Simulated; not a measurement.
# Li_Mg (+1) in a 54-atom cell of MgO (Fm-3m), part 2 of 2

How does the lattice of MgO (Fm-3m) respond to Li_Mg at charge +1, and which states lie at the filling edge? The model is a cell of 54 host atoms with 1 Mg taken out and 1 Li put in.

Plane-wave PAW DFT, r2SCAN; relaxation and single points of a defect supercell at fixed charge in a uniform background.

So far: Starting point; Geometry, r2SCAN.

## (2) Geometry, r2SCAN (continued)

Level of this step: plane-wave PAW DFT, r2SCAN; relaxation of all atoms of a defect supercell at fixed charge in a uniform background; PAW set soft_1.

Step by step:

| step | energy less that of the first step (eV) | largest force component (eV/Å) |
| --- | --- | --- |
| 1 | 0.0000 | 0.8610 |
| 2 | -0.4818 | 0.6438 |
| 3 | -0.7935 | 0.0549 |
| 4 | -0.7955 | 0.0197 |

The atoms that moved most (Å, from the sites as typed, ahead of the random displacement, the mean shift of all atoms taken out):

```
atom      dx      dy      dz  length
 O32  -0.001  -0.049  -0.001   0.049
 O28  -0.001  -0.002  -0.049   0.049
 O46   0.001   0.049   0.002   0.049
 O50   0.001   0.001   0.048   0.049
 O34   0.048   0.001   0.002   0.048
 O44  -0.048  -0.001  -0.001   0.048
Mg13   0.023   0.000  -0.023   0.033
Mg35  -0.023   0.000   0.023   0.032
```

The largest force component ends at 0.0197 eV/Å, within the tolerance of 0.02 eV/Å. The energy fell by 0.80 eV, counted from the randomly displaced start.

Neighbours of Li51 at the end:

```
atom  distance (Å)
 O44         2.149
 O46         2.150
 O50         2.151
 O28         2.154
 O32         2.155
 O34         2.155
Mg13         2.939
 Mg9         2.940
Mg47         2.942
Mg37         2.944
Mg35         2.946
Mg21         2.947
Mg15         2.949
Mg45         2.950
Mg53         2.951
Mg49         2.951
```

## (3) Single point on the relaxed structure

The relaxed structure is kept and the sampling changed to a 2×2×2 shifted mesh. This run also reports how far each state near the gap is spread, and the spin density at the nuclei.

The sampling is now a 2×2×2 shifted mesh.

qp1_M2.point/input.yaml

```yaml
crystal:
  checkpoint: "../qp1_M2.relax.run"
  host: checkpoint
total_charge: 1
basis:
  ecutwfc: 500
  xc_grid: 2
hamiltonian:
  xc: r2scan
  pseudopotentials: { kind: paw, paw: { folder: soft_1 } }
kpoints:
  mp_grid: { grid: [2, 2, 2], shift: [0.5, 0.5, 0.5] }
magnetization:
  spin_polarized: true
  initial_magnetization: 2
  spin_locking: { lock_magnetization: hard }
scf:
  occupations: { method: fermi_dirac, width: 0.01 }
  max_iter: 100
output:
  forces: true
  eigenvalues: true
  charged_corrections:
    epsilon: 3.24
    static_epsilon: 10.37
    defect_position: [0.666667, 0.666667, 0.333333]
  eigenstates: { localisation: true }
  populations: true
  efg: {}
  band_densities: [{ bands: [v1, v1] }, { bands: [c1, c1] }]
  write_density: true
  write_potential: true
  volumetric_format: npy
checkpoint:
  read: "../qp1_M2.relax.run"
  write: "../qp1_M2.point.run"
  compress: false
  write_wavefunctions: false
  write_every: 100000
```

On the command line:

```console
$ dft run input.yaml --threads 4 --pin off --max-ram 7536MiB --backend cpu --events-out ev --progress --plain --runs-dir out
```

Numbers of over 12 decimals in the logs are rounded to 6 here.

Output:

```text
[...]
crystal.checkpoint: the structure is that of <dir>, a `relax` run, at its step 4: its result, under r2scan at a charge of 1 e; 54 atoms read, 0 with a starting moment; crystal.structure_sha256 for this input is
[...]
Crystal: 54 atoms, lattice volume = 502.776 Å³
Basis set: ecut = 500 eV, 12675 PW (Γ), exchange–correlation on 144×144×144 points (8 copies of the dense FFT grid, shifted against one another)
Bands: 267, of which v1, the nominal top of the filled ones, is band 212 counted from 1 (211 counted from 0)
Symmetry: 1 space group operations
[...]
k-points: 4 of 8 (time reversal used)
[...]
Stability of the state it starts from, as read at its close in the collinear treatment: not read, because the mixer in use, unlike msr1, does not test its closes by its own steps (another_mixer); its run was given moments
Starting moments: Σ|m| = 2 μB on 54 of 54 sites; this step starts from the density that it was given
[...]
SCF iter   1: F=—  HF=-65736.894621 eV  |F-HF|=—  |Δ(HF+E_count)|=         —  Δρ=2.97e-3 (↑1.03e-3 ↓2.97e-3)  dr2=5.94e-2  dr2_τ=8.79e-4  dr2_m=1.06e-2  M=2.000 μB ∫|m|=2.275 μB  β_m=1.20  ethr=1.39e-5  ⟨swp⟩=5.5  Hψ=12639  notcnv=0
[...]
spin=Collinear: Kerker preconditioning applied to the charge; magnetization (m = ρ↑ − ρ↓) channel mixes plain (no charge-response kernel on spin).
SCF iter   2: F=—  HF=-65736.893738 eV  |F-HF|=—  |Δ(HF+E_count)|=   8.83e-4  Δρ=1.65e-3 (↑1.10e-3 ↓1.65e-3)  dr2=4.52e-2  dr2_τ=1.13e-4  dr2_m=7.29e-4  M=2.000 μB ∫|m|=2.264 μB  β_m=1.20  ethr=1.39e-5  ⟨swp⟩=2.8  Hψ=3371  notcnv=0  κ⁻¹=1.0e0(r=1)
[...]
SCF iter  15: F=-65736.894609 eV  HF=-65736.894609 eV  |F-HF|=1.28e-9  |Δ(HF+E_count)|=   7.42e-9  Δρ=1.03e-6 (↑6.70e-7 ↓1.03e-6)  dr2=6.20e-9  dr2_τ=1.03e-10  dr2_m=3.60e-10  M=2.000 μB ∫|m|=2.256 μB  ethr=3.42e-12  ⟨swp⟩=6.0  Hψ=9376  notcnv=0
SCF 1 converged in 15 iterations: F = -65736.894609 eV  dr2 = 6.20e-9
[...]
this state was not tested for a lower state beside it, because the mixer in use, unlike msr1, does not test its closes by its own steps (another_mixer; see scf.mixing.algorithm and scf.lower_state_search)
SCF converged after 15 iterations
Magnetization: 2.0000 μB (213.0000 up, 211.0000 down)
Absolute magnetization: 2.2560 μB (∫|ρ↑−ρ↓|, with the PAW one-centre terms)
[...]
Per-site moments (μB) at R_I (Å): [(-0.000237685, 0.850086), (0.070354, 0.866913), (-0.000713857, 0.867191), [... 51 left out ...]
Free energy (F): -65736.894609 eV
[...]
Internal energy: -65736.885203 eV  (E = F + TS)
E sigma→0 (E₀):  -65736.889906 eV
Entropy (-TS):   -0.009406 eV (-0.174 meV/atom)
Fermi energy:    7.272012 (↑ 10.456000, ↓ 7.267105) eV
[...]
--- Forces (eV/Å), atoms counted from 1 ---
  atom   1  Mg    -0.03770354    -0.03817674     0.06821916
  atom   2  O     -0.01210829    -0.01550401    -0.01054910
  [... 10 atoms left out ...]
  atom  13  Mg    -0.05195410     0.00081084     0.05478451
  [... 7 atoms left out ...]
  atom  21  Mg     0.04207550    -0.04553161    -0.00346593
  [... 6 atoms left out ...]
  atom  28  O     -0.00066796     0.00554863     0.05165616
  [... 3 atoms left out ...]
  atom  32  O     -0.00380229     0.05400551     0.00381353
  [... 1 atom left out ...]
  atom  34  O     -0.04630343     0.00137170    -0.00089615
  [... 2 atoms left out ...]
  atom  37  Mg     0.00138762    -0.04638855     0.04696472
  [... 6 atoms left out ...]
  atom  44  O      0.05071855    -0.00285844     0.00090952
  [... 1 atom left out ...]
  atom  46  O      0.00019758    -0.05243736    -0.00127940
  [... 3 atoms left out ...]
  atom  50  O     -0.00105979    -0.00105588    -0.04969495
  atom  51  Li     0.00717896    -0.00585462    -0.00242663
  [... 3 atoms left out ...]
  max |Σ_I F_I| component: 1.47e-2 eV/Å
--- PAW observables at the nuclei: V_zz in 10²¹ V/m², potentials from the cell's mean, atoms counted from 1 ---
  [... 24 lines on atoms farther from the defect left out ...]
  atom  13  Mg V_zz =    -0.098154   η = 0.5688   by run symmetry: allowed
            electrostatic potential = -1105.390075 V   contact ρ = 7811.441337 e/Å³   contact ρ_s (e/Å³): all electrons -0.069881, valence -0.067250
  [... 14 lines on atoms farther from the defect left out ...]
  atom  21  Mg V_zz =    -0.098588   η = 0.5278   by run symmetry: allowed
[...]
atom  28  O  V_zz =    +0.989416   η = 0.1447   by run symmetry: allowed
[...]
atom  32  O  V_zz =    +1.000017   η = 0.1558   by run symmetry: allowed
[...]
atom  34  O  V_zz =    +1.022245   η = 0.1392   by run symmetry: allowed
[...]
atom  37  Mg V_zz =    -0.098587   η = 0.5568   by run symmetry: allowed
[...]
atom  44  O  V_zz =    +0.940413   η = 0.1613   by run symmetry: allowed
[...]
atom  46  O  V_zz =    +0.940992   η = 0.1585   by run symmetry: allowed
[...]
atom  50  O  V_zz =    +0.960883   η = 0.1570   by run symmetry: allowed
[...]
atom  51  Li V_zz =    -0.002207   η = 0.2629   by run symmetry: allowed
[...]
--- Charged-cell corrections in eV (Makov–Payne, q = +1.000 e, ε = 3.240 of the electrons, 10.370 with the ions) ---
[...]
E_corr1          = +0.807157  (monopole, q²α_M/2εL)
  F Makov-Payne    = n/a  (the rows are of the electrons' constant alone; dft place-levels tells what screens the charge)
[...]
--- Band table (eV; the first three rows and the last of 8) ---
[...]
[... further k-points left out ...]
--- Löwdin populations: 54 sites ---
  site symbol       q [e]    m [muB]
     0     Mg      8.4323    -0.0042
     1      O      7.3753     0.0765
  [... 10 atoms left out ...]
    12     Mg      8.4257    -0.0041
  [... 7 atoms left out ...]
    20     Mg      8.4257    -0.0041
  [... 6 atoms left out ...]
    27      O      7.3296     0.1415
  [... 3 atoms left out ...]
    31      O      7.3294     0.1418
  [... 1 atom left out ...]
    33      O      7.3291     0.1423
  [... 2 atoms left out ...]
    36     Mg      8.4257    -0.0041
  [... 6 atoms left out ...]
    43      O      7.3310     0.1392
  [... 1 atom left out ...]
    45      O      7.3309     0.1395
  [... 3 atoms left out ...]
    49      O      7.3305     0.1400
    50     Li      2.3121    -0.0070
  [... 3 atoms left out ...]
  spilling = 0.008270 (of n_electrons = 424.000000)
--- Band densities, each state counted as filled ---
  window                                       electrons  max residual (eV)  cut levels
  bands: [v1, v1]                    1.000000 + 1.000000             1.8e-4           2
  bands: [c1, c1]                    1.000000 + 1.000000             1.8e-4           2
```

The job ended after 2.8 min (4 threads of Intel Xeon Platinum 8259CL at 2.50GHz (Skylake/Cascade Lake), shared host; peak memory 3.9 GiB).

Under r2SCAN at a 2×2×2 shifted mesh the largest force component on this structure is 0.07 eV/Å.

From eigenstates.tsv, first k-point; energies on the run's zero. The participation number counts the atoms that a state is spread over, of 54; bands count from 0.

```csv
spin,band,energy (eV),occupation,participation,largest share on,share
down,205,6.928,1.00,23.1,O32,0.06
down,206,7.034,1.00,25.6,O50,0.06
down,207,7.035,1.00,25.6,O48,0.06
down,208,7.051,1.00,27.5,O34,0.06
down,209,7.231,0.97,13.0,O32,0.16
down,210,7.232,0.97,13.0,O34,0.13
down,211,7.444,0.00,27.9,O32,0.06
down,212,7.444,0.00,27.8,O34,0.06
down,213,13.689,0.00,53.5,O6,0.02
down,214,15.593,0.00,53.1,O20,0.02
down,215,16.318,0.00,50.7,O48,0.03
up,207,6.840,1.00,21.0,O34,0.10
up,208,6.893,1.00,31.9,O48,0.04
up,209,6.985,1.00,27.4,O44,0.06
up,210,6.985,1.00,27.4,O46,0.07
up,211,7.263,1.00,30.2,O12,0.04
up,212,7.263,1.00,30.2,O46,0.04
up,213,13.642,0.00,53.6,O6,0.02
up,214,15.544,0.00,53.2,O30,0.02
up,215,16.270,0.00,50.8,O48,0.03
up,216,16.270,0.00,50.8,O10,0.03
up,217,16.317,0.00,49.2,O6,0.04
```

Valence electrons by atom (Löwdin), nearest atoms first, with the excess over far atoms of the same element, which can also hold differences between inequivalent host sites (the log counts sites from 0):

| atom | distance from the centre (Å) | electrons | excess |
| --- | --- | --- | --- |
| Li51 | 0.01 | 2.312 | - |
| O50 | 2.15 | 7.330 | -0.050 |
| O34 | 2.15 | 7.329 | -0.051 |
| O32 | 2.15 | 7.329 | -0.051 |
| O44 | 2.15 | 7.331 | -0.049 |
| O46 | 2.15 | 7.331 | -0.049 |
| O28 | 2.16 | 7.330 | -0.051 |
| Mg37 | 2.94 | 8.426 | -0.006 |

The largest moments in the atoms' spheres: O34 0.13, O32 0.13, O28 0.13, O50 0.13, O46 0.12, O44 0.12 μB.

Contact couplings A = (2/3) μ0 ge μB gN μN ρs / (2S h), for each element's most abundant magnetic isotope:

| atom | isotope | distance from the centre (Å) | contact spin density (e/Å³) | A (MHz) |
| --- | --- | --- | --- | --- |
| O34 | 17O | 2.15 | 0.116 | -5.2 |
| O32 | 17O | 2.15 | 0.115 | -5.2 |
| O28 | 17O | 2.16 | 0.115 | -5.2 |
| O50 | 17O | 2.15 | 0.114 | -5.1 |
| O46 | 17O | 2.15 | 0.113 | -5.1 |
| O44 | 17O | 2.15 | 0.113 | -5.1 |
| Li51 | 7Li | 0.01 | -0.0223 | -2.9 |
| O18 | 17O | 4.70 | 0.0570 | -2.6 |
| O12 | 17O | 4.70 | 0.0567 | -2.5 |
| O24 | 17O | 4.70 | 0.0565 | -2.5 |

Spin density in the ac plane at fractional y = 0.667, through the centre, with atoms of Mg and Li within 0.45 Å of it.

Values in units of 1e-4 e/Å³, 13 rows by 16 columns, each cell a mean:
```
-3.6 -2.9 -4.2 -4.3 -3.4 -2.0 -2.0 -3.8 -4.2 -3.2 -3.0 -2.6 -3.6 -4.9 -4.4 -3.3
-4.9 -3.7 -5.4 -2.9 -3.5 -5.7 -3.4 -4.5 -3.5 -2.5 -4.8 -3.6 -4.0 -3.7 -1.0 -4.6
-5.7 -2.7 -4.1 -5.3 -3.5 -5.7 -3.2 -1.7 -4.6 -3.4 -4.3 -4.3 -2.4 -4.4 -3.8 -4.0
-2.5 -3.8 -4.3 -3.9 -2.9 -3.4 -3.8 -4.6 -4.8 -2.9 -3.0 -2.8 -3.5 -4.3 -3.2 -1.8
-1.6 -2.8 -5.4 -5.3 -3.4 -2.3 -2.3 -6.9 -8.0 -5.6 -1.8 -2.0 -3.9 -5.5 -4.3 -2.1
-3.6 -3.3 -3.6 -1.1 -3.6 -5.7 -5.3 -7.6 -3.2 -2.5 -8.0 -5.5 -5.3 -3.7 -1.3 -3.9
-5.8 -3.1 -4.6 -4.1 -3.8 -8.4 -5.6 -5.1 -7.1 -2.5 -8.2 -6.9 -3.4 -7.3 -4.3 -4.5
-3.4 -2.8 -3.1 -3.5 -2.7 -4.2 -5.7 -2.1 -3.9 -4.5 -4.3 -4.6 -0.8 -4.6 -5.3 -2.7
-3.5 -2.9 -5.3 -4.6 -2.8 -2.5 -3.2 -9.4 -8.8 -5.0 -8.6 -5.7 -6.3 -9.4 -7.9 -1.2
-3.2 -2.8 -3.5 -2.9 -2.9 -3.1 -3.2 -6.0 -2.7 -1.3 -4.9 -3.7 -4.7 -2.5 -3.3 -5.7
-7.2 -3.3 -4.9 -3.7 -3.5 -6.1 -3.8 -6.0 -6.2 -2.4 -8.7 -5.9 -4.0 -7.2 -3.6 -7.2
-5.9 -2.3 -1.9 -4.0 -3.0 -4.3 -3.0 -1.6 -5.1 -5.2 -6.8 -7.2 -1.4 -5.5 -7.2 -5.1
-2.8 -4.1 -5.6 -4.7 -1.9 -1.7 -2.8 -4.9 -5.2 -3.0 -1.5 -3.0 -6.6 -8.0 -5.5 -1.3
```
Columns run along a (8.9 Å), rows up along c (8.9 Å). Atoms in or near the plane, at fractional coordinates: Mg at (0.00, 0.00), Mg at (0.00, 0.33), Mg at (0.00, 0.67), Mg at (0.33, 0.00), Mg at (0.34, 0.33), Mg at (0.34, 0.66), Mg at (0.67, 0.00), Li at (0.67, 0.33), Mg at (0.67, 0.66).

Electrostatic potential energy in the ac plane at fractional y = 0.667, through the centre, with atoms of Mg and Li within 0.45 Å of it. With pseudopotentials it is smooth inside the atoms' cores, unlike the true potential.

Ten even steps from '0' (-76 eV) to '9' (12 eV), each cell a mean:
```
0279998510589996203899973
5579999864689999756899998
9899999998899999998999999
9999999999999999999999999
9999999999999999999999999
8999998789999987789999877
3799996326999973258999841
0389997101799982005999850
0169998500489996103899983
5579999864689999745899998
9899999998899999988999999
9999999999999999999999999
9999999999999999999999999
8999998779999999999999877
3799996226999997689999841
0389997101699997558999840
0279998510489998657999973
5579999864689999988999998
9899999998899999999999999
9999999999999999999999999
9999999999999999999999999
8999998779999987789999876
3799996226999973148999841
0389996101799983005899840
```
Columns run along a (8.9 Å; values clipped at the 3rd and 97th percentile), rows up along c (8.9 Å). Atoms in or near the plane, at fractional coordinates: Mg at (0.00, 0.00), Mg at (0.00, 0.33), Mg at (0.00, 0.67), Mg at (0.33, 0.00), Mg at (0.34, 0.33), Mg at (0.34, 0.66), Mg at (0.67, 0.00), Li at (0.67, 0.33), Mg at (0.67, 0.66).

Valence density in the ac plane at fractional y = 0.667, through the centre, with atoms of Mg and Li within 0.45 Å of it. It is the smooth field of the valence electrons, not physical close to the nuclei.

Values in e/Å³, 13 rows by 16 columns, each cell a mean:
```
 9  1  0  0  1  9  4  0  0  0  5  7  0  0  0  2
 0  0  0  0  0  0  0  0  0  0  0  0  0  0  0  0
 0  0  0  0  0  0  0  0  0  0  0  0  0  0  0  0
 5  0  0  0  3  7  1  0  0  1  8  2  0  0  0  7
16  2  0  0  2 17  6  0  0  1 13 11  0  0  0  6
 1  0  0  0  0  1  1  0  0  0  0  1  0  0  0  0
 0  0  0  0  0  0  0  0  0  0  0  0  0  0  0  0
 1  0  0  0  2  3  0  0  0  0  1  0  0  0  0  3
16  1  0  0  4 20  5  0  0  0  5  3  0  0  0 11
 4  1  0  0  0  3  2  0  0  0  0  1  0  0  0  1
 0  0  0  0  0  0  0  0  0  0  0  0  0  0  0  0
 0  0  0  0  1  0  0  0  0  0  1  0  0  0  0  1
12  1  0  0  5 16  2  0  0  2 16  7  0  0  1 12
```
Columns run along a (8.9 Å), rows up along c (8.9 Å). Atoms in or near the plane, at fractional coordinates: Mg at (0.00, 0.00), Mg at (0.00, 0.33), Mg at (0.00, 0.67), Mg at (0.33, 0.00), Mg at (0.34, 0.33), Mg at (0.34, 0.66), Mg at (0.67, 0.00), Li at (0.67, 0.33), Mg at (0.67, 0.66).

From the caveats of place-levels on the r2SCAN run of this state at a 2×2×2 shifted mesh, each cut to its opening words:

- charge +1 (2 μB): it parts from the run at its places by a charge that spreads by about 2.7 Å along one vector (1.3 Å or more is wide), by its potential at epsilon 3.24, taken [...]
- charge +1 (2 μB): its alignment with the host at atomic sites is doubtful: the cell is too small to show whether the defect's potential has decayed: take a larger one
- charge +1 (2 μB): flagged: stability check not made

## (4) Summary of results

| Quantity | Value |
| --- | --- |
| charge | +1 |
| total moment | 2.00 μB, locked in the input |
| energy gained in the first finished relaxation of this state as set up | 0.80 eV, from the randomly displaced start |
| largest displacement from the ideal sites | 0.05 Å |
| neighbours of Li51 | O 2.15, O 2.15, O 2.15, O 2.15, O 2.16, O 2.16 Å |
| move of Li51 off its site | 0.00 Å |
| states at the filling edge | filled in part |
| largest moment in an atom's sphere | 0.13 μB on O34; 5 others come within a tenth of that |

**Reading.** At charge +1 the cell relaxes by 0.80 eV from its start (a figure that depends in part on that start) in its first finished relaxation; after the last one (r2SCAN) atoms stand up to 0.05 Å from the ideal sites. place-levels (r2SCAN) holds charge +1 at 0 μB (lowest) and 2 μB (0.01 eV over the lowest), and puts (+1/0) at 0.00 eV (with band filling) above the valence top, with a gap of 5.68 eV. The energy fell by 0.795 eV from the randomly displaced start; against the sites as typed, O32 ends farthest off, by 0.05 Å, once the mean shift is taken out. Under r2SCAN at a 2×2×2 shifted mesh, some levels at the filling edge are filled in part, under a smearing of 0.01 eV. Under r2SCAN the spin or a carrier reads as spread out; as far as it is, those hyperfine couplings shrink as the cell grows and aren't those of a centre alone. What this leaves open: the images are only 8.9 Å apart; r2SCAN makes the gap too small and tends to spread out bound carriers.

[Logs are printed without paths, hosts, clocks, repeated set-up lines and the standing remarks that a program may print on its own settings, such as how far it seeks lower states.]

[Hosts, paths, dates, database ids (printed as entryN), source tags and the programs' standing remarks are cut or masked in the printed files.]

[A defect's name tells the site on which it was built; relaxed atoms can leave that site.]

[For some hosts the program warned that the k-mesh of the response run may be too coarse for force constants and the static dielectric constant; such warnings are not shown here.]
